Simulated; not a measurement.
## A ladder of settings on aqueous NH4+ and F-, 4.6 mol of salt per kg of water at 300 K (84 atoms)

Aim: see how far forces, energy, pressure and gap of aqueous NH4+ and F-, 4.6 mol of salt per kg of water at 300 K (84 atoms) move when the settings change, and what each change costs. A setting counts as converged where the r.m.s. difference of forces stays under 1 % of the r.m.s. force.

Method: Kohn-Sham DFT, PBE+D3(BJ), PAW (set soft_2), plane waves.

Report form: the programs' logs are mostly left out.

### 1. Starting point

The cell holds 84 atoms: 2 N, 56 H, 24 O and 2 F. Cell: a = 9.206 Å, b = 9.206 Å, c = 9.206 Å, α = 90.0°, β = 90.0°, γ = 90.0°. 24 H2O, 2 NH4+, 2 F- placed at random, at 1.08 g/cm³; overlaps pushed apart, then 10 ps at 420 K with Joung-Cheatham ions (J. Phys. Chem. B 112, 9020 (2008)); MMFF94 bonds, angles, torsions, charges and radii (Halgren, J. Comput. Chem. 17, 490 (1996)) in harmonic and 12-6 forms; SPC/E water (Berendsen, Grigera and Straatsma, J. Phys. Chem. 91, 6269 (1987)). Snapshot after 20 ps at 300 K and fixed volume.

What the set-up can't give: The network of contacts between molecules at the start is that of the classical potential that made the cell, and needn't be the one that DFT or experiment would give. The concentration wasn't checked against solubility and may exceed it. The density was typed from a rule of thumb and may lie off the real one at this temperature. Sampling is at Γ alone, for a cell whose shortest periodic width is 9 Å.

### 2. Plane-wave single point

The first run fixes the reference, at a cutoff of 420 eV.

Input file input.yaml:

```yaml
crystal:
  lattice:
    - [9.20558, 0.0, 0.0]
    - [0.0, 9.20558, 0.0]
    - [0.0, 0.0, 9.20558]
  atoms:
    - { symbol: "N", position: [0.11952, 0.8227, 0.90911] }
    - { symbol: H, position: [0.07906, 0.72739, 0.86592] }
    - { symbol: H, position: [0.23165, 0.80399, 0.89108] }
    - { symbol: H, position: [0.07579, 0.89994, 0.84744] }
    - { symbol: H, position: [0.10008, 0.82991, 0.02163] }
    - { symbol: "N", position: [0.7894, 0.58867, 0.47887] }
    - { symbol: H, position: [0.71744, 0.6694, 0.47734] }
    - { symbol: H, position: [0.73782, 0.50443, 0.53593] }
    - { symbol: H, position: [0.81954, 0.5567, 0.37604] }
    - { symbol: H, position: [0.8853, 0.61973, 0.53652] }
    - { symbol: O, position: [0.2273, 0.48997, 0.12552] }
    - { symbol: H, position: [0.30034, 0.41277, 0.14806] }
    - { symbol: H, position: [0.15976, 0.45445, 0.04822] }
    - { symbol: O, position: [0.31331, 0.68237, 0.66945] }
    - { symbol: H, position: [0.39224, 0.71696, 0.60331] }
    - { symbol: H, position: [0.33364, 0.71595, 0.77074] }
    - { symbol: O, position: [0.12073, 0.2699, 0.41615] }
    - { symbol: H, position: [0.02427, 0.31005, 0.44588] }
    - { symbol: H, position: [0.1187, 0.16154, 0.42363] }
    - { symbol: O, position: [0.47708, 0.27743, 0.11728] }
    - { symbol: H, position: [0.49114, 0.17945, 0.07254] }
    - { symbol: H, position: [0.51776, 0.35354, 0.0513] }
    - { symbol: O, position: [0.03326, 0.63253, 0.31525] }
    - { symbol: H, position: [0.03009, 0.73572, 0.28147] }
    - { symbol: H, position: [0.11831, 0.58225, 0.2701] }
    - { symbol: O, position: [0.57063, 0.15059, 0.38395] }
    - { symbol: H, position: [0.49069, 0.11762, 0.4497] }
    - { symbol: H, position: [0.52793, 0.19652, 0.29525] }
    - { symbol: O, position: [0.78336, 0.53252, 0.15874] }
    - { symbol: H, position: [0.85107, 0.4476, 0.16104] }
    - { symbol: H, position: [0.69462, 0.50654, 0.10173] }
    - { symbol: O, position: [0.64718, 0.42437, 0.67482] }
    - { symbol: H, position: [0.68026, 0.32254, 0.69314] }
    - { symbol: H, position: [0.54382, 0.42342, 0.64141] }
    - { symbol: O, position: [0.53299, 0.74334, 0.4752] }
    - { symbol: H, position: [0.47378, 0.73409, 0.38459] }
    - { symbol: H, position: [0.57491, 0.84339, 0.481] }
    - { symbol: O, position: [0.82104, 0.29207, 0.36626] }
    - { symbol: H, position: [0.88733, 0.22002, 0.3192] }
    - { symbol: H, position: [0.72152, 0.24939, 0.375] }
    - { symbol: O, position: [0.33051, 0.95942, 0.38334] }
    - { symbol: H, position: [0.22592, 0.95604, 0.41249] }
    - { symbol: H, position: [0.35015, 0.88184, 0.30988] }
    - { symbol: O, position: [0.37859, 0.72333, 0.1963] }
    - { symbol: H, position: [0.40467, 0.75936, 0.0972] }
    - { symbol: H, position: [0.33609, 0.62366, 0.18857] }
    - { symbol: O, position: [0.55931, 0.51667, 0.95522] }
    - { symbol: H, position: [0.50404, 0.61013, 0.95855] }
    - { symbol: H, position: [0.58066, 0.49088, 0.85188] }
    - { symbol: O, position: [0.76715, 0.14803, 0.72996] }
    - { symbol: H, position: [0.86569, 0.11675, 0.7633] }
    - { symbol: H, position: [0.72062, 0.06745, 0.67389] }
    - { symbol: O, position: [0.75744, 0.93229, 0.4962] }
    - { symbol: H, position: [0.86042, 0.95774, 0.47281] }
    - { symbol: H, position: [0.69052, 0.99548, 0.43851] }
    - { symbol: O, position: [0.73212, 0.82527, 0.07169] }
    - { symbol: H, position: [0.74207, 0.72231, 0.10487] }
    - { symbol: H, position: [0.64735, 0.83356, 0.00428] }
    - { symbol: O, position: [0.28099, 0.21412, 0.82923] }
    - { symbol: H, position: [0.31092, 0.28636, 0.75382] }
    - { symbol: H, position: [0.3687, 0.16147, 0.86576] }
    - { symbol: O, position: [0.02082, 0.75866, 0.61292] }
    - { symbol: H, position: [0.12405, 0.72506, 0.6167] }
    - { symbol: H, position: [0.01523, 0.85243, 0.55835] }
    - { symbol: O, position: [0.51855, 0.05757, 0.92422] }
    - { symbol: H, position: [0.47138, 0.96187, 0.90376] }
    - { symbol: H, position: [0.6099, 0.06608, 0.86606] }
    - { symbol: O, position: [0.99778, 0.88687, 0.19139] }
    - { symbol: H, position: [0.01552, 0.93794, 0.28561] }
    - { symbol: H, position: [0.89143, 0.88757, 0.16928] }
    - { symbol: O, position: [0.04386, 0.06304, 0.73137] }
    - { symbol: H, position: [0.02625, 0.04184, 0.62629] }
    - { symbol: H, position: [0.13045, 0.12789, 0.74121] }
    - { symbol: O, position: [0.3427, 0.36752, 0.59186] }
    - { symbol: H, position: [0.27692, 0.31778, 0.52115] }
    - { symbol: H, position: [0.3361, 0.47506, 0.57798] }
    - { symbol: O, position: [0.99568, 0.25593, 0.06392] }
    - { symbol: H, position: [0.0605, 0.19601, 0.00061] }
    - { symbol: H, position: [0.04744, 0.2799, 0.15636] }
    - { symbol: O, position: [0.99339, 0.55385, 0.90373] }
    - { symbol: H, position: [0.01292, 0.46055, 0.85163] }
    - { symbol: H, position: [0.89269, 0.55219, 0.94445] }
    - { symbol: F, position: [0.03697, 0.99356, 0.45597] }
    - { symbol: F, position: [0.42128, 0.78143, 0.90344] }
kpoints:
  mp_grid: { grid: [1, 1, 1] }
hamiltonian:
  xc: pbe
  dispersion: d3bj
scf:
  occupations: { method: gaussian, width: 0.025 }
output:
  forces: true
  stress: true
  populations: intrinsic
  dos:
    method: { smearing: { sigma: 0.1 } }
    de: 0.1
    projected: { site_lists: { F: [F], H: [H], "N": ["N"], O: [O] } }
  eigenvalues: true
  write_density: true
  write_potential: true
  volumetric_format: npy
```

Command:

```console
$ dft run input.yaml --threads 4 --pin off --max-ram 8192MiB --backend cpu --events-out ev --progress --plain --runs-dir out
```

Run time: 5.9 s. Hardware: 4 threads of Arm Neoverse V2, shared host; peak memory 0.8 GiB; 20 s of CPU time.

The program notes that the exchange-correlation potential is rough where the density is thin.

The run gave:

```
free energy                                      : -16908.7749 eV
free energy per atom                             : -201.2949 eV/atom
SCF cycles                                       : 9
pressure                                         : -1.651 GPa
r.m.s. force component                           : 0.598 eV/Å
longest force                                    : 2.952 eV/Å
Fermi energy                                     : 0.5102 eV
gap (highest filled to lowest empty level) : 3.581 eV
```

The r.m.s. force component of 0.60 eV/Å and the pressure of -1.7 GPa set the scale for the differences below.

### 3. Support functions high

With localised support functions most steps grow linearly with size, though the diagonalisation grows faster unless the density matrix is cut; this run measures error and cost at this size.

This step: Kohn-Sham DFT, PBE+D3(BJ), PAW (set soft_2), localised support functions (high).

input.yaml, the sections that differ from step 2:

```yaml
scf:
  occupations: { method: gaussian, width: 0.025 }
  eigensolver: { kind: { support_functions: { accuracy: high } } }
  max_iter: 150
output:
  forces: true
  stress: true
  populations: true
  dos:
    method: { smearing: { sigma: 0.08 } }
    de: 0.1
    projected: { site_lists: { F: [F], H: [H], "N": ["N"], O: [O] } }
  eigenvalues: true
# crystal, kpoints, hamiltonian: as in step 2
```

Wall time 5.6 s (4 threads); peak memory 0.56 GiB.

The run ended with an error.

The program's message: “Error: memory limit exceeded: the `scf loop` phase needs 8.47 GiB against the run's memory maximum of 8.00 GiB; largest carriers: support functions 5.79 GiB, kept support functions 0.94 GiB, density m …”

The refusal is over memory: the job needs 8.47 GiB where 8.00 GiB were allowed.

### 4. Dispersion off

The dispersion term is taken out, to show its share in the forces. Such a term doesn't depend on the density, so the levels stay.

This step: Kohn-Sham DFT, PBE, PAW (set soft_2), plane waves.

input.yaml, the sections that differ from step 3:

```yaml
hamiltonian:
  xc: pbe
scf:
  occupations: { method: gaussian, width: 0.025 }
output:
  forces: true
  stress: true
  populations: intrinsic
  dos:
    method: { smearing: { sigma: 0.15 } }
    de: 0.1
    projected: { site_lists: { F: [F], H: [H], "N": ["N"], O: [O] } }
  eigenvalues: true
# crystal, kpoints: as in step 3
```

It took 5 s on 4 threads; peak memory 0.8 GiB.

Forces differ from the reference by 2.6 meV/Å r.m.s., 0.43 % of their size; the pressure by +0.68 GPa.

### 5. Functional HSE06+D3(BJ)

HSE06 mixes in a quarter of exact exchange at short range, which counters self-interaction, at a higher cost. Besides, the parameters of the dispersion term change with the functional.

This step: Kohn-Sham DFT, HSE06+D3(BJ), PAW (set soft_2), plane waves.

input.yaml, the sections that differ from step 4:

```yaml
hamiltonian:
  xc: hse06
  dispersion: d3bj
output:
  forces: true
  stress: true
  populations: true
  dos:
    method: { smearing: { sigma: 0.1 } }
    de: 0.1
    projected: { site_lists: { F: [F], H: [H], "N": ["N"], O: [O] } }
  eigenvalues: true
# crystal, kpoints, scf: as in step 4
```

Run time: 56 s. Hardware: 4 threads; peak memory 1.4 GiB; 3.4 min of CPU time.

The program notes that the exchange threshold is loose for the stress and the SCF threshold is loose for the stress.

Forces differ from the reference by 337 meV/Å r.m.s., 56 % of their size; the pressure by -2.3 GPa and the gap by +1.9 eV. It took 56 s and 15 cycles; the reference's time can't be set against it, since the two runs asked for unlike analyses.

Read from the output:

```
free energy                                      : -16903.6844 eV
free energy per atom                             : -201.2343 eV/atom
SCF cycles                                       : 15
pressure                                         : -3.936 GPa
r.m.s. force component                           : 0.8294 eV/Å
longest force                                    : 3.081 eV/Å
Fermi energy                                     : 0.008267 eV
gap (highest filled to lowest empty level) : 5.436 eV
spilling of the projection                       : 0.01087
```

Length of the force by element:

| element | coordination | atoms | mean length of the force (eV/Å) | spread | least | most |
| --- | --- | --- | --- | --- | --- | --- |
| F | all | 2 | 0.554 | 0.160 | 0.394 | 0.713 |
| H | all | 56 | 1.43 | 0.355 | 0.458 | 2.07 |
| N | all | 2 | 2.85 | 0.227 | 2.63 | 3.08 |
| O | all | 24 | 1.12 | 0.414 | 0.290 | 1.77 |

Löwdin charges by element (they lack the spilled electrons, 0.029 e an atom on average):

| element | coordination | atoms | mean charge (e) | spread | least | most |
| --- | --- | --- | --- | --- | --- | --- |
| F | all | 2 | -0.600 | 0.0241 | -0.625 | -0.576 |
| H | all | 56 | 0.39 | 0.0181 | 0.335 | 0.413 |
| N | all | 2 | -0.522 | 7.0e-4 | -0.523 | -0.522 |
| O | all | 24 | -0.715 | 0.0246 | -0.768 | -0.673 |

Density of states as counts of states in windows of 1 eV (from the Fermi level), total and the larger projections:

| from (eV) | to (eV) | total | O p | H s | F p | N p |
| --- | --- | --- | --- | --- | --- | --- |
| -10 | -9 | 22.1 | 11.1 | 6.3 | 0.4 | 4.1 |
| -9 | -8 | 2.9 | 1.4 | 0.8 | 0.0 | 0.6 |
| -8 | -7 | 13.9 | 9.4 | 1.4 | 1.6 | 0.1 |
| -7 | -6 | 20.0 | 14.4 | 1.3 | 2.0 | 0.4 |
| -6 | -5 | 23.0 | 15.5 | 0.6 | 5.3 | 0.3 |
| -5 | -4 | 36.1 | 33.6 | 0.2 | 1.4 | 0.3 |
| -4 | -3 | 13.0 | 12.7 | 0.0 | 0.1 | 0.1 |
| -3 | -2 | 2.0 | 2.0 | 0.0 | 0.0 | 0.0 |
| -2 | 2 | 0.0 | 0.0 | 0.0 | 0.0 | 0.0 |
| 2 | 3 | 2.0 | 0.1 | 1.3 | 0.0 | 0.0 |
| 3 | 4 | 0.0 | 0.0 | 0.0 | 0.0 | 0.0 |
| 4 | 5 | 6.7 | 0.5 | 3.6 | 0.0 | 0.0 |

Between -26 and -10 eV lie 88 more states.

The levels nearest the highest filled one (over half full), pooled over k-points and spins:

| level less the highest filled one (eV) | occupation |
| --- | --- |
| -1.16 | 2 |
| -1.11 | 2 |
| -1.06 | 2 |
| -0.906 | 2 |
| -0.765 | 2 |
| 0 | 2 |
| 5.44 | 0 |
| 7.18 | 0 |
| 7.55 | 0 |
| 7.63 | 0 |
| 7.66 | 0 |
| 8.10 | 0 |

### 6. Functional r2SCAN+D3(BJ) (500 eV)

The meta-GGA r2SCAN uses the kinetic energy density as well as the density and its gradient. Besides, the parameters of the dispersion term change with the functional and the cutoff goes from 420 to 500 eV.

This step: Kohn-Sham DFT, r2SCAN+D3(BJ), PAW (set soft_2), plane waves.

Changes to input.yaml since step 5:

```diff
@@ -10,3 +10,3 @@
 hamiltonian:
-  xc: hse06
+  xc: r2scan
   dispersion: d3bj
```

Elapsed: 19 s, on 4 threads; peak memory 2.1 GiB.

Notices of the run: dispersion damping borrowed.

Forces differ from the reference by 255 meV/Å r.m.s., 43 % of their size; the pressure by -2.1 GPa and the gap by +0.61 eV. It took 19 s and 9 cycles; the reference's time can't be set against it, since the two runs asked for unlike analyses.

### 7. Accuracy high

The program's preset is set to high. The cutoff stays at 420 eV, so this doesn't test the plane-wave basis.

This step: Kohn-Sham DFT, PBE+D3(BJ), PAW (set soft_2), plane waves.

input.yaml, the sections that differ from step 6:

```yaml
hamiltonian:
  xc: pbe
  dispersion: d3bj
output:
  forces: true
  stress: true
  populations: intrinsic
  dos:
    method: { smearing: { sigma: 0.15 } }
    de: 0.1
    projected: { site_lists: { F: [F], H: [H], "N": ["N"], O: [O] } }
  eigenvalues: true
accuracy: high
# crystal, kpoints, scf: as in step 6
```

The job ended after 5.9 s (4 threads; peak memory 0.86 GiB).

Forces differ from the reference by 0.011 meV/Å r.m.s., 0.0018 % of their size, well within a tolerance of 1 %.

### 8. Functional RPBE+D3(BJ)

This functional strengthens the gradient correction of exchange, which tends to weaken binding against PBE. Besides, the parameters of the dispersion term change with the functional.

This step: Kohn-Sham DFT, RPBE+D3(BJ), PAW (set soft_2), plane waves.

Changes to input.yaml since step 7:

```diff
@@ -10,3 +10,3 @@
 hamiltonian:
-  xc: pbe
+  xc: rpbe
   dispersion: d3bj
@@ -17,3 +17,3 @@
   stress: true
-  populations: intrinsic
+  populations: true
   dos:
@@ -23,2 +23 @@
   eigenvalues: true
-accuracy: high
```

Wall time 5.1 s (4 threads); peak memory 0.8 GiB.

Forces differ from the reference by 59 meV/Å r.m.s., 9.8 % of their size; the pressure by +0.27 GPa and the gap by +0.15 eV.

### 9. Norm-conserving potentials (1320 eV)

Another set of potentials is tried, to see how much of the result hangs on them. Both sets freeze the same number of core electrons. Besides, the cutoff goes from 420 to 1320 eV.

This step: Kohn-Sham DFT, PBE+D3(BJ), norm-conserving pseudopotentials, plane waves.

Changes to input.yaml since step 8:

```diff
@@ -10,4 +10,5 @@
 hamiltonian:
-  xc: rpbe
+  xc: pbe
   dispersion: d3bj
+  pseudopotentials: { kind: nc }
 scf:
@@ -19,3 +20,3 @@
   dos:
-    method: { smearing: { sigma: 0.15 } }
+    method: { smearing: { sigma: 0.08 } }
     de: 0.1
```

It took 26 s on 4 threads; peak memory 2.9 GiB.

Forces differ from the reference by 23 meV/Å r.m.s., 3.9 % of their size; the pressure by -0.18 GPa and the gap by -0.020 eV. It took 26 s and 11 cycles; the reference's time can't be set against it, since the two runs asked for unlike analyses.

### 10. Cutoff 200 eV

A lower cutoff means fewer plane waves; the question is what that does to the forces. It goes from 420 to 200 eV.

This step: Kohn-Sham DFT, PBE+D3(BJ), PAW (set soft_2), plane waves.

input.yaml, the sections that differ from step 9:

```yaml
hamiltonian:
  xc: pbe
  dispersion: d3bj
output:
  forces: true
  stress: true
  populations: true
  dos:
    method: { smearing: { sigma: 0.1 } }
    de: 0.1
    projected: { site_lists: { F: [F], H: [H], "N": ["N"], O: [O] } }
  eigenvalues: true
basis:
  ecutwfc: "200 eV"
# crystal, kpoints, scf: as in step 9
```

Elapsed: 2.8 s, on 4 threads; peak memory 0.43 GiB.

The program notes that the cutoff lies under the one recommended for these potentials.

Forces differ from the reference by 552 meV/Å r.m.s., 92 % of their size, far over a tolerance of 1 %; the energy by +2369 meV/atom, the pressure by -2.4 GPa and the gap by -0.38 eV. The setting is coarser than the default on purpose.

### 11. With basis.ecutrho_ratio = 12

Changed here: basis.ecutrho_ratio = 12.

Changes to input.yaml since step 10:

```diff
@@ -17,5 +17,5 @@
   stress: true
-  populations: true
+  populations: intrinsic
   dos:
-    method: { smearing: { sigma: 0.1 } }
+    method: { smearing: { sigma: 0.08 } }
     de: 0.1
@@ -24,2 +24,2 @@
 basis:
-  ecutwfc: "200 eV"
+  ecutrho_ratio: 12
```

Elapsed: 7.7 s, on 4 threads; peak memory 1.7 GiB; 29 s of CPU time.

Forces differ from the reference by 0.004 meV/Å r.m.s., 7.0e-4 % of their size, well within a tolerance of 1 %.

Runs without a result: support functions high (refused).

### 12. Cost against change

Each row is set against the plane-wave reference (Kohn-Sham DFT, PBE+D3(BJ), PAW (set soft_2), plane waves; r.m.s. force component 0.598 eV/Å). Energies are set beside the reference only for runs with its functional, potentials and electron count. The program adds a Pulay correction for the finite basis to its stress, so pressure follows the cutoff otherwise than in a code without one. Times are for 4 threads of Arm Neoverse V2, shared host. The reference's time includes grids, which some other runs skip.

| run | Δ force, r.m.s. (meV/Å) | share of r.m.s. force (%) | Δ energy (meV/atom) | Δ pressure (GPa) | Δ gap (eV) | cycles | time | host memory (GiB) |
| --- | --- | --- | --- | --- | --- | --- | --- | --- |
| reference | - | - | - | - | - | 9 | 5.9 s | 0.80 |
| dispersion off | 2.56 | 0.427 | - | 0.679 | 0 | 9 | 5 s | 0.80 |
| functional HSE06+D3(BJ) | 337 | 56.4 | - | -2.29 | 1.85 | 15 | 56 s | 1.4 |
| functional r2SCAN+D3(BJ) (500 eV) | 255 | 42.6 | - | -2.11 | 0.608 | 9 | 19 s | 2.1 |
| accuracy high | 0.011 | 0.0018 | 0 | 0 | 0 | 11 | 5.9 s | 0.86 |
| functional RPBE+D3(BJ) | 58.8 | 9.83 | - | 0.271 | 0.151 | 9 | 5.1 s | 0.8 |
| norm-conserving potentials (1320 eV) | 23.4 | 3.91 | - | -0.182 | -0.0199 | 11 | 26 s | 2.9 |
| cutoff 200 eV | 552 | 92.3 | 2369 | -2.43 | -0.381 | 10 | 2.8 s | 0.43 |
| basis.ecutrho_ratio = 12 | 0.004 | 7.0e-4 | -0.0021 | 0 | 0 | 9 | 7.7 s | 1.7 |

(Continued in part 2 of 2.)

[Logs are printed without paths, hosts, clocks, repeated set-up lines and the standing remarks that a program may print on its own settings, such as how far it seeks lower states.]

[Hosts, paths, dates, database ids (printed as entryN), source tags and the programs' standing remarks are cut or masked in the printed files.]

[The MMFF94 radii named for the starting cell were scaled by 0.96; in molecules described by MMFF94, hydrogen bound to N, O or S took a small fixed 12-6 site in their place.]
